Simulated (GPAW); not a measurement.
**Near-edge structure at the K K edge of KBiO3 (Pm-3m)**

Aim: the near-edge shape at the K K edge of KBiO3 (Pm-3m), and what the core hole does to it.

Main program and level: GPAW 26.7.0; X-ray absorption from dipole matrix elements to empty bands, plane-wave PAW LDA, without spin-orbit coupling.

This is a report of a sequence of runs, with most program output left out.

**1. Set-up**

Symmetry: Pm-3m, No. 221, cubic system. The conventional cell has a = 4.284 Å, b = 4.284 Å, c = 4.284 Å, α = 90.00°, β = 90.00°, γ = 90.00°. Nearest to Bi lie 6 O at 2.14 Å. Nearest to K lie 12 O at 3.03 Å. Nearest to O lie 2 Bi at 2.14 Å and 4 K at 3.03 Å. Farther neighbours and most contacts between anions are not listed.

Structure file:

```cif
data_structure
_symmetry_space_group_name_H-M 'Pm-3m'
_symmetry_Int_Tables_number 221
_cell_length_a 4.2842
_cell_length_b 4.2842
_cell_length_c 4.2842
_cell_angle_alpha 90.000
_cell_angle_beta 90.000
_cell_angle_gamma 90.000
_cell_volume 78.63
loop_
_atom_site_label
_atom_site_type_symbol
_atom_site_symmetry_multiplicity
_atom_site_Wyckoff_symbol
_atom_site_fract_x
_atom_site_fract_y
_atom_site_fract_z
_atom_site_occupancy
Bi1 Bi 1 b 0.50000 0.50000 0.50000 1
K1 K 1 a 0.00000 0.00000 0.00000 1
O1 O 3 c 0.00000 0.50000 0.50000 1
```

**2. Ground state of the crystal**

A plain self-consistent run shows whether there is a gap, which decides the set-up of the core-hole run.

The input, scf.py:

```python
import numpy as np
from ase import Atoms
from ase.parallel import parprint, paropen
from gpaw import GPAW, PW, FermiDirac, Mixer, MixerDif, setup_paths
from gpaw.test import gen
setup_paths.insert(0, '.')
gen('K', name='nch1s', xcname='LDA', corehole=(1, 0, 0), write_xml=True)
from gpaw.mpi import world
world.barrier()

atoms = Atoms('BiKO3',
    cell=[[4.284204, 0, 0],
     [0, 4.284204, 0],
     [0, 0, 4.284204]],
    scaled_positions=[[0.5, 0.5, 0.5],
     [0, 0, 0],
     [0, 0.5, 0.5],
     [0.5, 0, 0.5],
     [0.5, 0.5, 0]],
    pbc=True)
atoms.calc = calc = GPAW(legacy_gpaw=True, mode=PW(500), xc='LDA', setups={1: 'nch1s'},
    kpts={'size': (6, 6, 6), 'gamma': True}, occupations=FermiDirac(0.05),
    charge=0, mixer=Mixer(0.1, 5, 50), maxiter=150,
    convergence={'density': 0.0001}, txt='scf.txt')
energy = atoms.get_potential_energy() + calc.get_reference_energy()
ef = calc.get_fermi_level()
out = dict(energy=energy, fermi=ef, forces=atoms.get_forces().tolist())
parprint(f'all-electron energy {energy:.4f} eV, Fermi level {ef:.4f} eV')
ev = np.array([[calc.get_eigenvalues(k, s) for k in range(len(calc.get_ibz_k_points()))] for s in range(calc.get_number_of_spins())])
out['homo'], out['lumo'], out['counts'] = ev[ev < ef].max(), ev[ev > ef].min(), sorted(set((ev < ef).sum((0, 2)).tolist()))
out['filled'] = (ev[:, 0] < ef).sum(1).tolist()
import json
with paropen('out.json', 'w') as f:
    json.dump(out, f)
```

Launch:

```sh
> OMP_NUM_THREADS=1 mpirun -n 4 gpaw python scf.py
```

Run time: 7.9 s. Hardware: 4 MPI ranks of Arm Neoverse V2, shared host; peak memory 0.19 GiB.

The mesh shows no gap, so the system is treated as a metal and the core electron is put at the Fermi level (neutral cell).

**3. Spectrum without a core hole, K atom 2**

Without a hole the spectrum is the empty density of states of the right symmetry on the absorber, weighted by matrix elements. It needs only the small cell and serves as the baseline. The data set with a hole of occupation 0 only carries the core orbital.

The absorber has 12 O at 3.03 Å (cuboctahedral, site symmetry m-3m).

The input, xas.py:

```python
import numpy as np
from ase import Atoms
from ase.parallel import parprint, paropen
from gpaw import GPAW, PW, FermiDirac, Mixer, MixerDif, setup_paths
from gpaw.test import gen
setup_paths.insert(0, '.')
gen('K', name='nch1s', xcname='LDA', corehole=(1, 0, 0), write_xml=True)
from gpaw.mpi import world
world.barrier()

atoms = Atoms('BiKO3',
    cell=[[4.284204, 0, 0],
     [0, 4.284204, 0],
     [0, 0, 4.284204]],
    scaled_positions=[[0.5, 0.5, 0.5],
     [0, 0, 0],
     [0, 0.5, 0.5],
     [0.5, 0, 0.5],
     [0.5, 0.5, 0]],
    pbc=True)
atoms.calc = calc = GPAW(legacy_gpaw=True, mode=PW(500), xc='LDA', setups={1: 'nch1s'},
    kpts={'size': (8, 8, 8), 'gamma': True}, occupations=FermiDirac(0.1),
    charge=0, mixer=Mixer(0.1, 5, 50), maxiter=150,
    convergence={'density': 0.0001}, txt='scf.txt')
energy = atoms.get_potential_energy() + calc.get_reference_energy()
ef = calc.get_fermi_level()
out = dict(energy=energy, fermi=ef, forces=atoms.get_forces().tolist())
parprint(f'all-electron energy {energy:.4f} eV, Fermi level {ef:.4f} eV')
ev = np.array([[calc.get_eigenvalues(k, s) for k in range(len(calc.get_ibz_k_points()))] for s in range(calc.get_number_of_spins())])
out['homo'], out['lumo'], out['counts'] = ev[ev < ef].max(), ev[ev > ef].min(), sorted(set((ev < ef).sum((0, 2)).tolist()))
out['filled'] = (ev[:, 0] < ef).sum(1).tolist()

from ase.units import Ha
from gpaw.xas import dipole_matrix_elements
nb = int(calc.get_number_of_electrons() / 2) + 50
top, nb = nb, nb + 8 + nb // 12
nscf = calc.fixed_density(kpts={'size': (7, 7, 7), 'gamma': True}, nbands=nb,
    convergence={'bands': top, 'eigenstates': 1e-5}, maxiter=60, txt='nscf.txt')
cell = atoms.cell.array
ops = [cell.T @ U.T @ np.linalg.inv(cell.T) for U in nscf.wfs.kd.symmetry.op_scc]
E = np.arange(-25, 34, 0.1)
fwhm = np.interp(E, [4, 25], [0.9, 3.5])
Y, X, zero, highest = 0, 0, 1e9, 1e9
for spin in range(nscf.get_number_of_spins()):
    wfs = nscf.wfs
    A = dipole_matrix_elements(wfs.setups[1])
    eps = np.zeros((wfs.kd.nibzkpts, nb))
    d = np.zeros((3, A.shape[1], wfs.kd.nibzkpts, nb), complex)
    for kpt in wfs.kpt_u:
        if kpt.s == spin and 1 in kpt.P_ani:
            eps[kpt.k] = kpt.eps_n * Ha
            d[:, :, kpt.k] = (kpt.weight * wfs.nspins / 2) ** 0.5 * np.inner(A, kpt.P_ani[1])
    world.sum(eps)
    world.sum(d)
    T = np.einsum('amkn,bmkn->abkn', d, d.conj()).real
    T = sum(np.einsum('ai,ijkn,bj->abkn', R, T, R) for R in ops) / len(ops)
    empty = eps > ef
    zero, highest = min(zero, eps[empty].min()), min(highest, eps[:, top - 1].min())
    lines = [(eps, T, empty)] if spin == 0 else lines + [(eps, T, empty)]
for eps, T, empty in lines:
    f = np.einsum('aakn->akn', T).reshape(3, -1)
    x = eps.ravel() - zero
    w = np.interp(x, E, fwhm) / 2.35482
    g = np.exp(-0.5 * ((E[:, None] - x) / w) ** 2) / (w * (2 * np.pi) ** 0.5)
    Y = Y + (f * empty.ravel()) @ g.T
    X = X + (f * ~empty.ravel()) @ g.T
out.update(E=E.round(2).tolist(), xas=Y.tolist(), xes=X.tolist(), zero=zero, valid=highest - zero, nk=len(eps), nb=nb)
for i in range(0, len(E), 10):
    parprint(f'{E[i]:7.2f}', *(f'{v:10.3e}' for v in Y[:, i]))
import json
with paropen('out.json', 'w') as f:
    json.dump(out, f)
```

Launch:

```sh
> OMP_NUM_THREADS=1 mpirun -n 4 gpaw python xas.py
```

Wall time 23 s (4 MPI ranks); peak memory 0.24 GiB; 90 s of CPU time.

The K K spectrum, K atom 2, no core hole (energy from the lowest empty level; intensity scaled to a mean of 1 over the first 20 eV):

```csv
E (eV),intensity
-2.0,0.00
-1.4,0.00
-0.8,0.00
-0.2,0.00
0.4,0.00
1.0,0.00
1.6,0.00
2.2,0.00
2.8,0.00
3.4,0.00
4.0,0.00
4.6,0.00
5.2,0.02
5.8,0.09
6.4,0.22
7.0,0.36
7.6,0.51
8.2,0.68
8.8,0.78
9.4,0.84
10.0,0.95
10.6,1.35
11.2,2.15
11.8,3.16
12.4,3.98
13.0,4.20
13.6,3.52
14.2,2.28
14.8,1.25
15.4,0.77
16.0,0.69
16.6,0.79
17.2,0.90
17.8,0.95
18.4,0.93
19.0,0.89
19.6,0.85
20.2,0.81
20.8,0.78
21.4,0.74
22.0,0.74
22.6,0.81
23.2,0.94
23.8,1.13
24.4,1.32
25.0,1.45
25.6,1.50
26.2,1.47
26.8,1.42
27.4,1.38
28.0,1.38
28.6,1.42
29.2,1.46
29.8,1.48
30.4,1.47
31.0,1.45
31.6,1.43
```

Main maxima below 30 eV (height): 12.9 eV (4.22), 17.9 eV (0.95) and 25.6 eV (1.50). A K edge sees empty p states on the absorber.

The same matrix elements for filled bands give the K K emission of K atom 2 (ground-state approximation; energy from the lowest empty level, largest value 1):

```csv
E (eV),emission
-24.00,0.00
-23.25,0.00
-22.50,0.00
-21.75,0.00
-21.00,0.00
-20.25,0.00
-19.50,0.00
-18.75,0.00
-18.00,0.00
-17.25,0.00
-16.50,0.00
-15.75,0.00
-15.00,0.00
-14.25,0.00
-13.50,0.00
-12.75,0.00
-12.00,0.01
-11.25,0.46
-10.50,0.78
-9.75,0.03
-9.00,0.00
-8.25,0.00
-7.50,0.00
-6.75,0.00
-6.00,0.00
-5.25,0.00
-4.50,0.00
-3.75,0.00
-3.00,0.00
-2.25,0.01
-1.50,0.01
-0.75,0.01
0.00,0.00
0.75,0.00
1.50,0.00
2.25,0.00
3.00,0.00
```

Emission maxima: -10.8 eV (1.00).

**4. Reference energy of the supercell**

The photon energy needs a difference of total energies, so the cell and mesh of the coming hole run are first run without a hole.

Changes to scf.py since step 2:

```diff
@@ -10,14 +10,29 @@
 
-atoms = Atoms('BiKO3',
-    cell=[[4.284204, 0, 0],
-     [0, 4.284204, 0],
-     [0, 0, 4.284204]],
-    scaled_positions=[[0.5, 0.5, 0.5],
+atoms = Atoms('Bi4K4O12',
+    cell=[[4.284204, 4.284204, 4.284204],
+     [-4.284204, 4.284204, -4.284204],
+     [-4.284204, 4.284204, 4.284204]],
+    scaled_positions=[[0.5, 0, 0],
+     [0, 0.5, 0],
+     [0.5, 0.5, 0.5],
+     [0, 0, 0.5],
      [0, 0, 0],
+     [0.5, 0.5, 0],
      [0, 0.5, 0.5],
      [0.5, 0, 0.5],
-     [0.5, 0.5, 0]],
+     [0.25, 0, 0.25],
+     [0.75, 0.5, 0.25],
+     [0.25, 0.5, 0.75],
+     [0.75, 0, 0.75],
+     [0.25, 0.75, 0],
+     [0.75, 0.25, 0],
+     [0.25, 0.25, 0.5],
+     [0.75, 0.75, 0.5],
+     [0.5, 0.25, 0.75],
+     [0, 0.75, 0.75],
+     [0.5, 0.75, 0.25],
+     [0, 0.25, 0.25]],
     pbc=True)
-atoms.calc = calc = GPAW(legacy_gpaw=True, mode=PW(500), xc='LDA', setups={1: 'nch1s'},
-    kpts={'size': (6, 6, 6), 'gamma': True}, occupations=FermiDirac(0.05),
+atoms.calc = calc = GPAW(legacy_gpaw=True, mode=PW(500), xc='LDA', setups={4: 'nch1s'},
+    kpts={'size': (4, 4, 4), 'gamma': True}, occupations=FermiDirac(0.1),
     charge=0, mixer=Mixer(0.1, 5, 50), maxiter=150,
```

Launch:

```sh
> OMP_NUM_THREADS=1 mpirun -n 4 gpaw python scf.py
```

The job ended after 60 s (4 MPI ranks; peak memory 0.4 GiB).

Reference energy: -2427967.181 eV with the cores included.

**5. Spectrum with XCH, K atom 2**

The holes are 7.4 Å apart. In GPAW the data set carries the hole's charge, so charge=0 means a charged cell and charge=-1 a neutral one. The excited electron is kept in the cell, where it fills the lowest empty states and screens the hole. After the field has converged, empty bands are computed with the density fixed and the dipole matrix elements are summed.

Changes to xas.py since step 3:

```diff
@@ -6,3 +6,3 @@
 setup_paths.insert(0, '.')
-gen('K', name='nch1s', xcname='LDA', corehole=(1, 0, 0), write_xml=True)
+gen('K', name='fch1s', xcname='LDA', corehole=(1, 0, 1), write_xml=True)
 from gpaw.mpi import world
@@ -10,15 +10,30 @@
 
-atoms = Atoms('BiKO3',
-    cell=[[4.284204, 0, 0],
-     [0, 4.284204, 0],
-     [0, 0, 4.284204]],
-    scaled_positions=[[0.5, 0.5, 0.5],
+atoms = Atoms('Bi4K4O12',
+    cell=[[4.284204, 4.284204, 4.284204],
+     [-4.284204, 4.284204, -4.284204],
+     [-4.284204, 4.284204, 4.284204]],
+    scaled_positions=[[0.5, 0, 0],
+     [0, 0.5, 0],
+     [0.5, 0.5, 0.5],
+     [0, 0, 0.5],
      [0, 0, 0],
+     [0.5, 0.5, 0],
      [0, 0.5, 0.5],
      [0.5, 0, 0.5],
-     [0.5, 0.5, 0]],
+     [0.25, 0, 0.25],
+     [0.75, 0.5, 0.25],
+     [0.25, 0.5, 0.75],
+     [0.75, 0, 0.75],
+     [0.25, 0.75, 0],
+     [0.75, 0.25, 0],
+     [0.25, 0.25, 0.5],
+     [0.75, 0.75, 0.5],
+     [0.5, 0.25, 0.75],
+     [0, 0.75, 0.75],
+     [0.5, 0.75, 0.25],
+     [0, 0.25, 0.25]],
     pbc=True)
-atoms.calc = calc = GPAW(legacy_gpaw=True, mode=PW(500), xc='LDA', setups={1: 'nch1s'},
-    kpts={'size': (8, 8, 8), 'gamma': True}, occupations=FermiDirac(0.1),
-    charge=0, mixer=Mixer(0.1, 5, 50), maxiter=150,
+atoms.calc = calc = GPAW(legacy_gpaw=True, mode=PW(500), xc='LDA', setups={4: 'fch1s'},
+    kpts={'size': (4, 4, 4), 'gamma': True}, occupations=FermiDirac(0.1),
+    charge=-1, mixer=Mixer(0.1, 5, 50), maxiter=150,
     convergence={'density': 0.0001}, txt='scf.txt')
@@ -34,5 +49,5 @@
 from gpaw.xas import dipole_matrix_elements
-nb = int(calc.get_number_of_electrons() / 2) + 50
+nb = int(calc.get_number_of_electrons() / 2) + 189
 top, nb = nb, nb + 8 + nb // 12
-nscf = calc.fixed_density(kpts={'size': (7, 7, 7), 'gamma': True}, nbands=nb,
+nscf = calc.fixed_density(kpts={'size': (5, 5, 5), 'gamma': True}, nbands=nb,
     convergence={'bands': top, 'eigenstates': 1e-5}, maxiter=60, txt='nscf.txt')
@@ -40,3 +55,3 @@
 ops = [cell.T @ U.T @ np.linalg.inv(cell.T) for U in nscf.wfs.kd.symmetry.op_scc]
-E = np.arange(-25, 34, 0.1)
+E = np.arange(-6, 34, 0.1)
 fwhm = np.interp(E, [4, 25], [0.9, 3.5])
@@ -45,3 +60,3 @@
     wfs = nscf.wfs
-    A = dipole_matrix_elements(wfs.setups[1])
+    A = dipole_matrix_elements(wfs.setups[4])
     eps = np.zeros((wfs.kd.nibzkpts, nb))
@@ -49,5 +64,5 @@
     for kpt in wfs.kpt_u:
-        if kpt.s == spin and 1 in kpt.P_ani:
+        if kpt.s == spin and 4 in kpt.P_ani:
             eps[kpt.k] = kpt.eps_n * Ha
-            d[:, :, kpt.k] = (kpt.weight * wfs.nspins / 2) ** 0.5 * np.inner(A, kpt.P_ani[1])
+            d[:, :, kpt.k] = (kpt.weight * wfs.nspins / 2) ** 0.5 * np.inner(A, kpt.P_ani[4])
     world.sum(eps)
```

Launch:

```sh
> OMP_NUM_THREADS=1 mpirun -n 4 gpaw python xas.py
```

Run time: 5.1 min. Hardware: 4 MPI ranks; peak memory 0.57 GiB; 21 min of CPU time.

The K K spectrum, K atom 2, excited-electron core hole (neutral cell) (energy from the lowest empty level; intensity scaled to a mean of 1 over the first 20 eV):

```csv
E (eV),intensity
-2.0,0.00
-1.0,0.00
0.0,0.00
1.0,0.00
2.0,0.00
3.0,0.00
4.0,0.00
5.0,0.05
6.0,0.51
7.0,1.43
8.0,2.05
9.0,2.38
10.0,3.75
11.0,3.35
12.0,1.71
13.0,0.83
14.0,0.36
15.0,0.43
16.0,0.64
17.0,0.70
18.0,0.67
19.0,0.71
20.0,0.77
21.0,0.85
22.0,1.04
23.0,1.35
24.0,1.58
25.0,1.53
26.0,1.35
27.0,1.30
28.0,1.37
29.0,1.41
30.0,1.39
31.0,1.35
32.0,1.35
```

Main maxima below 30 eV (height): 10.4 eV (3.99) and 24.3 eV (1.60). 

The total-energy difference is 3608.35 eV. One term is added: -19.73 eV, since the hole is spin-paired here and a spin-polarised one costs that much less in the free atom (computed apart). The photon energy is then 3588.62 eV. The tabulated edge of the element is 3608.4 eV. The functional leaves an error in such absolute values: in the free atom LDA prices this hole 11.1 eV below PBE (computed apart), and PBE is itself good to a few eV.

**6. Reference energy of the cell**

The cell and mesh change for the next run, so it gets a reference energy of its own.

The input, scf.py:

```python
import numpy as np
from ase import Atoms
from ase.parallel import parprint, paropen
from gpaw import GPAW, PW, FermiDirac, Mixer, MixerDif, setup_paths
from gpaw.test import gen
setup_paths.insert(0, '.')
gen('K', name='nch1s', xcname='LDA', corehole=(1, 0, 0), write_xml=True)
from gpaw.mpi import world
world.barrier()

atoms = Atoms('BiKO3',
    cell=[[4.284204, 0, 0],
     [0, 4.284204, 0],
     [0, 0, 4.284204]],
    scaled_positions=[[0.5, 0.5, 0.5],
     [0, 0, 0],
     [0, 0.5, 0.5],
     [0.5, 0, 0.5],
     [0.5, 0.5, 0]],
    pbc=True)
atoms.calc = calc = GPAW(legacy_gpaw=True, mode=PW(500), xc='LDA', setups={1: 'nch1s'},
    kpts={'size': (6, 6, 6), 'gamma': True}, occupations=FermiDirac(0.1),
    charge=0, mixer=Mixer(0.1, 5, 50), maxiter=150,
    convergence={'density': 0.0001}, txt='scf.txt')
energy = atoms.get_potential_energy() + calc.get_reference_energy()
ef = calc.get_fermi_level()
out = dict(energy=energy, fermi=ef, forces=atoms.get_forces().tolist())
parprint(f'all-electron energy {energy:.4f} eV, Fermi level {ef:.4f} eV')
ev = np.array([[calc.get_eigenvalues(k, s) for k in range(len(calc.get_ibz_k_points()))] for s in range(calc.get_number_of_spins())])
out['homo'], out['lumo'], out['counts'] = ev[ev < ef].max(), ev[ev > ef].min(), sorted(set((ev < ef).sum((0, 2)).tolist()))
out['filled'] = (ev[:, 0] < ef).sum(1).tolist()
import json
with paropen('out.json', 'w') as f:
    json.dump(out, f)
```

Launch:

```sh
> OMP_NUM_THREADS=1 mpirun -n 4 gpaw python scf.py
```

Elapsed: 7.7 s, on 4 MPI ranks; peak memory 0.19 GiB; 30 s of CPU time.

[end of part 1 of 2]

[Logs are printed without paths, hosts, clocks, repeated set-up lines and the standing remarks that a program may print on its own settings, such as how far it seeks lower states.]

[Hosts, paths, dates, database ids (printed as entryN), source tags and the programs' standing remarks are cut or masked in the printed files.]

[Lists of maxima count a maximum above −3 eV only where it reaches 4 % of the highest in the window and stands out from its surroundings by 2 % of it (1.5 % where it reaches 55 %); shoulders and weaker maxima are passed over, and of the rest the first, up to two pre-edge ones and the few strongest are named.]
